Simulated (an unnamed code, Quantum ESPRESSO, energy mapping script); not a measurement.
# NaFeO2: energy mapping under LDA+U (4.5 eV), QE, GBRV

How strongly do the moments of NaFeO2 couple under LDA+U (4.5 eV), QE, GBRV? The plan is to run several orders and fit a Heisenberg model.

Calculated with Quantum ESPRESSO 7.5; LDA with U = 4.5 eV on Fe d, ortho-atomic projectors; plane waves, U on orthogonalised atomic orbitals unless named otherwise, collinear spin, no spin–orbit coupling.

The database entry behind the starting cell differs from later determinations by our own check (an axis about 1.0 % short against later determinations), so it need not match the best structure at ambient conditions.

## Step 1: The starting structure

Symmetry: R-3m, No. 166, trigonal system. The conventional cell has a = 3.019 Å, b = 3.019 Å, c = 15.934 Å, α = 90.00°, β = 90.00°, γ = 120.00°. Nearest to Na lie 6 O at 2.49 Å. Nearest to Fe lie 6 O at 1.95 Å. O has 3 Fe at 1.95 Å and 3 Na at 2.49 Å nearest. Farther neighbours and most contacts between anions are not listed.

The U corrects the self-interaction that lets semilocal functionals spread d and f electrons too far. Its value here is typed, not computed. These runs use Quantum ESPRESSO.

## Step 2: Run 1 (parallel; cell A, 8 atoms)

Each cell gets its own parallel run on the same mesh, so that most of the mesh error cancels in the differences.

The potential files are GBRV's for LDA; pw.x takes the functional from them. The tables below number the atoms in the order of the source structure, while pw.in lists the atoms with a U first.

The input, pw.in:

```
&control
  calculation = 'scf'
  prefix = 'pw'
  outdir = './tmp/'
  pseudo_dir = './pseudo/'
  verbosity = 'low'
/
&system
  ibrav = 0
  nat = 8
  ntyp = 3
  ecutwfc = 45
  ecutrho = 360
  nbnd = 55
  occupations = 'smearing'
  smearing = 'fd'
  degauss = 0.00367493
  nspin = 2
  starting_magnetization(1) = 0.2500
/
&electrons
  conv_thr = 2.0e-08
  electron_maxstep = 120
  mixing_beta = 0.3
  mixing_mode = 'plain'
/
ATOMIC_SPECIES
  Fe 55.8450 Fe.upf
  Na 22.9898 Na.upf
  O 15.9990 O.upf
CELL_PARAMETERS angstrom
  -1.50936887 2.61430357 0.00000000
  -4.52810662 -2.61430357 0.00000000
  1.50936887 0.87143452 5.31135646
ATOMIC_POSITIONS crystal
  Fe 0.50000000 0.00000000 0.50000000
  Fe 0.00000000 0.50000000 0.50000000
  Na 0.50000000 0.50000000 0.00000000
  Na 0.00000000 0.00000000 0.00000000
  O 0.50000000 0.27800000 0.33400000
  O 0.00000000 0.77800000 0.33400000
  O 0.50000000 0.72200000 0.66600000
  O 0.00000000 0.22200000 0.66600000
K_POINTS automatic
  7 4 4 0 0 0
HUBBARD {ortho-atomic}
U Fe-3d 4.5
```

Command:

```
> OMP_NUM_THREADS=1 mpirun -n 4 pw.x -nk 4 -in pw.in > pw.out
```

The program printed:

```text
Program PWSCF v.7.5 starts
[...]
unit-cell volume          =     565.7355 (a.u.)^3
     number of atoms/cell      =            8
[...]
number of electrons       =        74.00
     number of Kohn-Sham states=           55
     kinetic-energy cutoff     =      45.0000  Ry
     charge density cutoff     =     360.0000  Ry
     scf convergence threshold =      2.0E-08
[...]
Exchange-correlation= SLA  PZ   NOGX NOGC
[...]
Hubbard projectors: ortho-atomic
     Hubbard parameters of DFT+U (Dudarev formulation) in eV:
[...]
atomic species   magnetization
[...]
4 Sym. Ops., with inversion, found
[...]
number of k points=    40  Fermi-Dirac smearing, width (Ry)=  0.0037
[...]
Number of occupied Hubbard levels =   10.0000
     Atomic wfc used for Hubbard projectors are orthogonalized
[...]
iteration #  1     ecut=    45.00 Ry     beta= 0.30
[...]
Number of occupied Hubbard levels =   10.7079
     total energy              =    -819.58702479 Ry
     estimated scf accuracy    <       2.10075523 Ry
     total magnetization       =    10.00 Bohr mag/cell
     absolute magnetization    =    10.00 Bohr mag/cell
     iteration #  2     ecut=    45.00 Ry     beta= 0.30
[...]
total energy              =    -819.88760752 Ry
     estimated scf accuracy    <       0.25966003 Ry
     total magnetization       =    10.00 Bohr mag/cell
     absolute magnetization    =    10.00 Bohr mag/cell
     iteration #  3     ecut=    45.00 Ry     beta= 0.30
[...]
total energy              =    -819.90271809 Ry
     estimated scf accuracy    <       0.06702895 Ry
     total magnetization       =    10.00 Bohr mag/cell
     absolute magnetization    =    10.00 Bohr mag/cell
     iteration #  4     ecut=    45.00 Ry     beta= 0.30
[...]
total energy              =    -819.90975071 Ry
     estimated scf accuracy    <       0.01724999 Ry
     total magnetization       =    10.00 Bohr mag/cell
     absolute magnetization    =    10.00 Bohr mag/cell
     iteration #  5     ecut=    45.00 Ry     beta= 0.30
[...]
total energy              =    -819.91117171 Ry
     estimated scf accuracy    <       0.00165662 Ry
     total magnetization       =    10.00 Bohr mag/cell
     absolute magnetization    =    10.00 Bohr mag/cell
     iteration #  6     ecut=    45.00 Ry     beta= 0.30
[...]
total energy              =    -819.91135348 Ry
     estimated scf accuracy    <       0.00036943 Ry
     total magnetization       =    10.00 Bohr mag/cell
     absolute magnetization    =    10.00 Bohr mag/cell
     iteration #  7     ecut=    45.00 Ry     beta= 0.30
[...]
total energy              =    -819.91143102 Ry
     estimated scf accuracy    <       0.00004175 Ry
     total magnetization       =    10.00 Bohr mag/cell
     absolute magnetization    =    10.00 Bohr mag/cell
     iteration #  8     ecut=    45.00 Ry     beta= 0.30
[...]
total energy              =    -819.91144418 Ry
     estimated scf accuracy    <       0.00000323 Ry
     total magnetization       =    10.00 Bohr mag/cell
     absolute magnetization    =    10.00 Bohr mag/cell
     iteration #  9     ecut=    45.00 Ry     beta= 0.30
[...]
total energy              =    -819.91144483 Ry
     estimated scf accuracy    <       0.00000067 Ry
     total magnetization       =    10.00 Bohr mag/cell
     absolute magnetization    =    10.00 Bohr mag/cell
     iteration # 10     ecut=    45.00 Ry     beta= 0.30
[...]
total energy              =    -819.91144502 Ry
     estimated scf accuracy    <       0.00000010 Ry
     total magnetization       =    10.00 Bohr mag/cell
     absolute magnetization    =    10.00 Bohr mag/cell
     iteration # 11     ecut=    45.00 Ry     beta= 0.30
[...]
Magnetic moment per site  (integrated on atomic sphere of radius R)
     atom   1 (R=0.267)  charge= 12.9279  magn=  3.9056
     atom   2 (R=0.267)  charge= 12.9279  magn=  3.9056
     atom   3 (R=0.340)  charge=  8.0536  magn=  0.0092
     atom   4 (R=0.340)  charge=  8.0536  magn=  0.0092
     atom   5 (R=0.267)  charge=  5.4283  magn=  0.3059
     atom   6 (R=0.267)  charge=  5.4283  magn=  0.3059
     atom   7 (R=0.267)  charge=  5.4283  magn=  0.3059
     atom   8 (R=0.267)  charge=  5.4283  magn=  0.3059
     End of self-consistent calculation
     =================== HUBBARD OCCUPATIONS ===================
     ------------------------ ATOM    1 ------------------------
     Tr[ns(  1)] (up, down, total) =   4.97579  0.75392  5.72971
     Atomic magnetic moment for atom   1 =   4.22187
     SPIN  1
     eigenvalues:
       0.993  0.995  0.995  0.997  0.997
     eigenvectors (columns):
       1.000 -0.000 -0.000 -0.000  0.000
      -0.000 -0.358 -0.206  0.789 -0.454
      -0.000 -0.207  0.357  0.454  0.790
[...]
-0.000 -0.000  0.181 -0.094 -0.000
      -0.000 -0.000 -0.094  0.157 -0.000
      -0.000 -0.094 -0.000 -0.000  0.157
     Number of occupied Hubbard levels =   11.4594
 ------ SPIN UP ------------
          k = 0.0000 0.0000 0.0000 (  2881 PWs)   bands (ev):
   -81.2187 -81.2141 -47.6839 -47.6770 -47.5531 -47.5144 -47.5024 -47.5022
   -41.3670 -41.3435 -14.0442 -13.8885 -13.8554 -13.8164 -13.8061 -13.8061
   -10.1424  -8.6353  -8.4590  -7.7558   0.6008   0.7791   0.7791   1.0228
     1.4194   2.3633   2.6199   2.6200   3.0342   3.3623   3.8273   4.8036
     5.4956   5.8937   6.7161   7.0570   7.2876   7.2877   8.5915   9.3648
     9.3824   9.3824  11.7426  15.1681  16.1858  16.8116  18.1954  18.7373
    20.3808  22.5245  22.8106  24.3642  24.4440  24.4440  24.9689
          k = 0.0000 0.0000 0.1421 (  2860 PWs)   bands (ev):
   -81.2187 -81.2141 -47.6839 -47.6769 -47.5531 -47.5144 -47.5024 -47.5022
   -41.3670 -41.3434 -14.0449 -13.8988 -13.8554 -13.8162 -13.8062 -13.8062
   -10.0817  -8.6222  -8.4750  -7.8281   0.6334   0.7810   0.7810   1.1329
     1.4204   2.3477   2.6207   2.6209   3.0343   3.3522   3.8687   4.8615
[...]
20.1466  22.4326  22.9205  24.3499  24.3499  24.7148  25.1590
          k =-0.0000 0.0000-0.2842 (  2858 PWs)   bands (ev):
[...]
19.8633  22.4595  23.6868  24.2764  24.2765  24.9450  25.5055
          k =-0.1250-0.0722 0.0474 (  2866 PWs)   bands (ev):
[...]
20.3320  21.7492  23.0435  23.4704  23.6378  24.8029  25.1355
          k =-0.1250-0.0722 0.1895 (  2893 PWs)   bands (ev):
[...]
20.1833  22.0921  23.0056  23.5465  23.6987  24.7246  25.2941
          k =-0.1250-0.0722-0.2368 (  2875 PWs)   bands (ev):
[...]
19.9853  22.4212  22.8198  23.2583  24.1026  24.8275  25.4358
          k =-0.1250-0.0722-0.0947 (  2869 PWs)   bands (ev):
[...]
20.1364  21.9442  22.9049  22.9278  23.7778  24.9438  25.2629
          k = 0.2500 0.1443-0.0947 (  2878 PWs)   bands (ev):
[...]
20.8950  20.8950  21.8138  21.8138  24.9538  25.2969  25.2972
          k = 0.2500 0.1443 0.0474 (  2876 PWs)   bands (ev):
[...]
20.5873  20.8170  21.8652  22.4877  24.2703  24.8322  25.4180
          k = 0.2500 0.1443-0.3789 (  2880 PWs)   bands (ev):
[...]
20.6632  20.6632  22.8743  22.8743  23.4297  23.4297  25.7068
          k =-0.0714 0.1237 0.0000 (  2874 PWs)   bands (ev):
[...]
k =-0.0714 0.1237 0.1421 (  2870 PWs)   bands (ev):
[...]
[... cut ...]
[...]
k = 0.1786 0.2681-0.0947 (  2880 PWs)   bands (ev):
[...]
k = 0.1786 0.2681 0.0474 (  2877 PWs)   bands (ev):
[...]
k = 0.1786 0.2681-0.3789 (  2872 PWs)   bands (ev):
[...]
k =-0.1429 0.2474 0.0000 (  2894 PWs)   bands (ev):
[...]
k =-0.1429 0.2474 0.1421 (  2901 PWs)   bands (ev):
[...]
k =-0.1429 0.2474-0.2842 (  2894 PWs)   bands (ev):
[...]
k =-0.2679 0.1753 0.0474 (  2886 PWs)   bands (ev):
[...]
k =-0.2679 0.1753 0.1895 (  2878 PWs)   bands (ev):
[...]
k =-0.2679 0.1753-0.2368 (  2896 PWs)   bands (ev):
[...]
k =-0.2679 0.1753-0.0947 (  2897 PWs)   bands (ev):
[...]
k = 0.1071 0.3918-0.0947 (  2878 PWs)   bands (ev):
[...]
k = 0.1071 0.3918 0.0474 (  2884 PWs)   bands (ev):
[...]
k = 0.1071 0.3918-0.3789 (  2874 PWs)   bands (ev):
[...]
k =-0.2143 0.3712 0.0000 (  2888 PWs)   bands (ev):
[...]
k =-0.2143 0.3712 0.1421 (  2895 PWs)   bands (ev):
[...]
k =-0.2143 0.3712-0.2842 (  2892 PWs)   bands (ev):
[...]
k =-0.3393 0.2990 0.0474 (  2895 PWs)   bands (ev):
[...]
k =-0.3393 0.2990 0.1895 (  2886 PWs)   bands (ev):
[...]
k =-0.3393 0.2990-0.2368 (  2886 PWs)   bands (ev):
[...]
20.9468  21.2296  22.5168  22.5273  23.5209  23.5998  25.0019
          k =-0.3393 0.2990-0.0947 (  2894 PWs)   bands (ev):
[...]
20.9691  21.2897  22.5957  22.6985  23.4135  23.8547  24.7886
          k = 0.0357 0.5155-0.0947 (  2890 PWs)   bands (ev):
[...]
20.9865  20.9865  23.2193  23.2193  24.1345  24.1345  25.2676
          k = 0.0357 0.5155 0.0474 (  2881 PWs)   bands (ev):
[...]
20.8930  20.9106  23.1341  23.1954  23.3895  23.7542  25.2989
          k = 0.0357 0.5155-0.3789 (  2900 PWs)   bands (ev):
[...]
-41.3376 -41.3375 -14.0261 -14.0261 -13.8481 -13.8481 -13.8088 -13.8088
    -7.9735  -7.9735  -7.6256  -7.6256   3.0285   3.0286   4.3783   4.3783
     5.6138   5.6139   6.1342   6.1342   6.4814   6.4814   7.3546   7.3546
    10.7648  10.7648  11.4643  11.4643  11.4932  11.4933  12.7979  12.7979
    13.3501  13.3501  15.3128  15.3129  17.5314  17.5315  19.8140  19.8140
    20.8311  20.8311  22.9859  22.9859  23.7524  23.7525  25.1679
     the Fermi energy is    10.0651 ev
!    total energy              =    -819.91144505 Ry
     estimated scf accuracy    <          8.4E-09 Ry
     smearing contrib. (-TS)   =      -0.00000003 Ry
     internal energy E=F+TS    =    -819.91144502 Ry
     The total energy is F=E-TS. E is the sum of the following terms:
     one-electron contribution =    -526.06434228 Ry
     hartree contribution      =     295.82087184 Ry
     xc contribution           =    -114.96936516 Ry
     ewald contribution        =    -474.90424148 Ry
     Hubbard energy            =       0.20563206 Ry
     total magnetization       =    10.00 Bohr mag/cell
     absolute magnetization    =    10.00 Bohr mag/cell
     convergence has been achieved in  11 iterations
=------------------------------------------------------------------------------=
   JOB DONE.
=------------------------------------------------------------------------------=
```

Wall time 64 s (4 MPI ranks of Arm Neoverse V2, shared host); peak memory 0.85 GiB.

Spin moment in the sphere by atom:

```csv
atom,spin moment in the sphere (μB)
Na1,0.01
Na2,0.01
Fe3,3.91
Fe4,3.91
O5,0.31
O6,0.31
O7,0.31
O8,0.31
```

The run ends ferromagnetic.

## Step 3: Compensated +− start in cell A (8 atoms)

This order reverses 4 of the 6 neighbours at 3.02 Å, 4 of the 6 neighbours at 5.23 Å and 4 of the 6 neighbours at 5.59 Å, counted for an average magnetic atom.

pw.in, as its differences from that of step 2:

```diff
@@ -10,6 +10,6 @@
   nat = 8
-  ntyp = 3
+  ntyp = 4
   ecutwfc = 45
   ecutrho = 360
-  nbnd = 55
+  nbnd = 50
   occupations = 'smearing'
@@ -19,2 +19,3 @@
   starting_magnetization(1) = 0.2500
+  starting_magnetization(2) = -0.2500
 /
@@ -27,3 +28,4 @@
 ATOMIC_SPECIES
-  Fe 55.8450 Fe.upf
+  Fe1 55.8450 Fe.upf
+  Fe2 55.8450 Fe.upf
   Na 22.9898 Na.upf
@@ -35,4 +37,4 @@
 ATOMIC_POSITIONS crystal
-  Fe 0.50000000 0.00000000 0.50000000
-  Fe 0.00000000 0.50000000 0.50000000
+  Fe1 0.50000000 0.00000000 0.50000000
+  Fe2 0.00000000 0.50000000 0.50000000
   Na 0.50000000 0.50000000 0.00000000
@@ -46,2 +48,3 @@
 HUBBARD {ortho-atomic}
-U Fe-3d 4.5
+U Fe1-3d 4.5
+U Fe2-3d 4.5
```

The program printed:

```text
[banner, memory and clock lines left out]
Program PWSCF v.7.5 starts
[...]
unit-cell volume          =     565.7355 (a.u.)^3
     number of atoms/cell      =            8
[...]
number of electrons       =        74.00
     number of Kohn-Sham states=           50
     kinetic-energy cutoff     =      45.0000  Ry
     charge density cutoff     =     360.0000  Ry
     scf convergence threshold =      2.0E-08
[...]
Exchange-correlation= SLA  PZ   NOGX NOGC
[...]
Hubbard projectors: ortho-atomic
     Hubbard parameters of DFT+U (Dudarev formulation) in eV:
[...]
atomic species   magnetization
[...]
4 Sym. Ops., with inversion, found
[...]
number of k points=    40  Fermi-Dirac smearing, width (Ry)=  0.0037
[...]
Number of occupied Hubbard levels =   10.0000
     Atomic wfc used for Hubbard projectors are orthogonalized
[...]
iteration #  1     ecut=    45.00 Ry     beta= 0.30
[...]
Number of occupied Hubbard levels =   10.7501
     total energy              =    -819.60143900 Ry
     estimated scf accuracy    <       2.07233007 Ry
     total magnetization       =    -0.00 Bohr mag/cell
     absolute magnetization    =     9.32 Bohr mag/cell
     iteration #  2     ecut=    45.00 Ry     beta= 0.30
[...]
total energy              =    -819.89549384 Ry
     estimated scf accuracy    <       0.30803299 Ry
     total magnetization       =    -0.00 Bohr mag/cell
     absolute magnetization    =     8.44 Bohr mag/cell
     iteration #  3     ecut=    45.00 Ry     beta= 0.30
[...]
total energy              =    -819.91789764 Ry
     estimated scf accuracy    <       0.07212946 Ry
     total magnetization       =    -0.00 Bohr mag/cell
     absolute magnetization    =     8.86 Bohr mag/cell
[...]
total energy              =    -819.92615927 Ry
[...]
iteration # 10     ecut=    45.00 Ry     beta= 0.30
[...]
total energy              =    -819.92615951 Ry
     estimated scf accuracy    <       0.00000019 Ry
     total magnetization       =     0.00 Bohr mag/cell
     absolute magnetization    =     8.87 Bohr mag/cell
     iteration # 11     ecut=    45.00 Ry     beta= 0.30
[...]
Magnetic moment per site  (integrated on atomic sphere of radius R)
     atom   1 (R=0.267)  charge= 12.9379  magn=  3.8444
     atom   2 (R=0.267)  charge= 12.9379  magn= -3.8444
     atom   3 (R=0.340)  charge=  8.0531  magn=  0.0097
[...]
-9.8715  -8.2184  -8.2092  -7.5065   1.1838   1.3490   1.7140   1.9554
[...]
20.5721  22.8835
          k = 0.0000 0.0000 0.1421 (  2860 PWs)   bands (ev):
[...]
20.4897  22.8195
          k =-0.0000 0.0000-0.2842 (  2858 PWs)   bands (ev):
[...]
20.4155  22.8299
          k =-0.1250-0.0722 0.0474 (  2866 PWs)   bands (ev):
[...]
k =-0.1250-0.0722 0.1895 (  2893 PWs)   bands (ev):
[...]
k =-0.1250-0.0722-0.2368 (  2875 PWs)   bands (ev):
[...]
k =-0.1250-0.0722-0.0947 (  2869 PWs)   bands (ev):
[...]
k = 0.2500 0.1443-0.0947 (  2878 PWs)   bands (ev):
[...]
k = 0.2500 0.1443 0.0474 (  2876 PWs)   bands (ev):
[...]
k = 0.2500 0.1443-0.3789 (  2880 PWs)   bands (ev):
[...]
k =-0.0714 0.1237 0.0000 (  2874 PWs)   bands (ev):
[...]
k =-0.0714 0.1237 0.1421 (  2870 PWs)   bands (ev):
[...]
[... cut ...]
[...]
k =-0.1964 0.0515-0.2368 (  2888 PWs)   bands (ev):
[...]
k =-0.1964 0.0515-0.0947 (  2870 PWs)   bands (ev):
[...]
k = 0.1786 0.2681-0.0947 (  2880 PWs)   bands (ev):
[...]
k = 0.1786 0.2681 0.0474 (  2877 PWs)   bands (ev):
[...]
k =-0.1429 0.2474 0.0000 (  2894 PWs)   bands (ev):
[...]
k = 0.1071 0.3918 0.0474 (  2884 PWs)   bands (ev):
[...]
k =-0.3393 0.2990 0.0474 (  2895 PWs)   bands (ev):
[...]
k =-0.3393 0.2990 0.1895 (  2886 PWs)   bands (ev):
[...]
k =-0.3393 0.2990-0.2368 (  2886 PWs)   bands (ev):
[...]
k =-0.3393 0.2990-0.0947 (  2894 PWs)   bands (ev):
[...]
k = 0.0357 0.5155-0.0947 (  2890 PWs)   bands (ev):
[...]
k = 0.0357 0.5155 0.0474 (  2881 PWs)   bands (ev):
[...]
20.4599  20.6164
          k = 0.0357 0.5155-0.3789 (  2900 PWs)   bands (ev):
[...]
6.6854   6.9913   7.0944   8.2925   9.0331  11.0892  11.4240  11.6452
    12.8062  13.1350  15.1075  15.1586  17.1838  17.4316  19.1082  19.4912
    20.5647  20.6001
     the Fermi energy is    10.1442 ev
!    total energy              =    -819.92615957 Ry
     estimated scf accuracy    <       0.00000002 Ry
     smearing contrib. (-TS)   =      -0.00000000 Ry
     internal energy E=F+TS    =    -819.92615956 Ry
     The total energy is F=E-TS. E is the sum of the following terms:
     one-electron contribution =    -526.27354541 Ry
     hartree contribution      =     295.95278309 Ry
     xc contribution           =    -114.92370001 Ry
     ewald contribution        =    -474.90424148 Ry
     Hubbard energy            =       0.22254424 Ry
     total magnetization       =    -0.00 Bohr mag/cell
     absolute magnetization    =     8.87 Bohr mag/cell
     convergence has been achieved in  11 iterations
```

The job ended after 56 s (4 MPI ranks; peak memory 0.7 GiB; 3.7 min of CPU time).

Spin moment in the sphere by atom:

```csv
atom,spin moment in the sphere (μB)
Na1,0.01
Na2,-0.01
Fe3,3.84
Fe4,-3.84
O5,-0.09
O6,0.09
O7,-0.09
O8,0.09
```

The run ends antiferromagnetic, 100.10 meV a magnetic atom below the parallel order of its cell.

## Step 4: Run 3 (parallel; cell B, 12 atoms)

A new cell needs its own zero of energy.

The input, pw.in:

```
&control
  calculation = 'scf'
  prefix = 'pw'
  outdir = './tmp/'
  pseudo_dir = './pseudo/'
  verbosity = 'low'
/
&system
  ibrav = 0
  nat = 12
  ntyp = 3
  ecutwfc = 45
  ecutrho = 360
  nbnd = 80
  occupations = 'smearing'
  smearing = 'fd'
  degauss = 0.00367493
  nspin = 2
  starting_magnetization(1) = 0.2500
/
&electrons
  conv_thr = 3.0e-08
  electron_maxstep = 120
  mixing_beta = 0.3
  mixing_mode = 'plain'
/
ATOMIC_SPECIES
  Fe 55.8450 Fe.upf
  Na 22.9898 Na.upf
  O 15.9990 O.upf
CELL_PARAMETERS angstrom
  -4.52810662 -2.61430357 0.00000000
  -4.52810662 2.61430357 0.00000000
  -1.50936887 -0.87143452 -5.31135646
ATOMIC_POSITIONS crystal
  Fe 0.16666667 0.66666667 0.50000000
  Fe 0.83333333 0.33333333 0.50000000
  Fe 0.50000000 0.00000000 0.50000000
  Na 0.66666667 0.66666667 0.00000000
  Na 0.33333333 0.33333333 0.00000000
  Na 0.00000000 0.00000000 0.00000000
  O 0.44466667 0.66666667 0.66600000
  O 0.11133333 0.33333333 0.66600000
  O 0.77800000 0.00000000 0.66600000
  O 0.88866667 0.66666667 0.33400000
  O 0.55533333 0.33333333 0.33400000
  O 0.22200000 0.00000000 0.33400000
K_POINTS automatic
  5 5 4 0 0 0
HUBBARD {ortho-atomic}
U Fe-3d 4.5
```

The program printed:

```text
[banner, memory and clock lines left out]
Program PWSCF v.7.5 starts
[...]
unit-cell volume          =     848.6033 (a.u.)^3
     number of atoms/cell      =           12
[...]
number of electrons       =       111.00
     number of Kohn-Sham states=           80
     kinetic-energy cutoff     =      45.0000  Ry
     charge density cutoff     =     360.0000  Ry
[...]
The total energy is F=E-TS. E is the sum of the following terms:
     one-electron contribution =    -789.09649405 Ry
     hartree contribution      =     443.73118040 Ry
     xc contribution           =    -172.45397498 Ry
     ewald contribution        =    -712.35636213 Ry
     Hubbard energy            =       0.30846501 Ry
     total magnetization       =    15.00 Bohr mag/cell
     absolute magnetization    =    15.00 Bohr mag/cell
     convergence has been achieved in  11 iterations
[key lines of the parts left out:]
!    total energy              =   -1229.86718579 Ry
the Fermi energy is    10.0604 ev
```

It took 2.5 min on 4 MPI ranks; peak memory 1.1 GiB; 10 min of CPU time.

The run ends ferromagnetic. For each magnetic atom its energy differs from the parallel run of the first cell by -0.08 meV, an error that one common reference would have brought in.

(Part 1 of 2 ends here.)

[Logs and program files are shortened in this print: banners, set-up blocks, solver, clock and traceback lines can be left out without a mark of their own.]

[Logs are printed without paths, hosts, clocks, repeated set-up lines and the standing remarks that a program may print on its own settings, such as how far it seeks lower states.]

[Hosts, paths, dates, database ids (printed as entryN), source tags and the programs' standing remarks are cut or masked in the printed files.]

[Where a cell is said to come from a database of computed structures, the database is the Materials Project.]
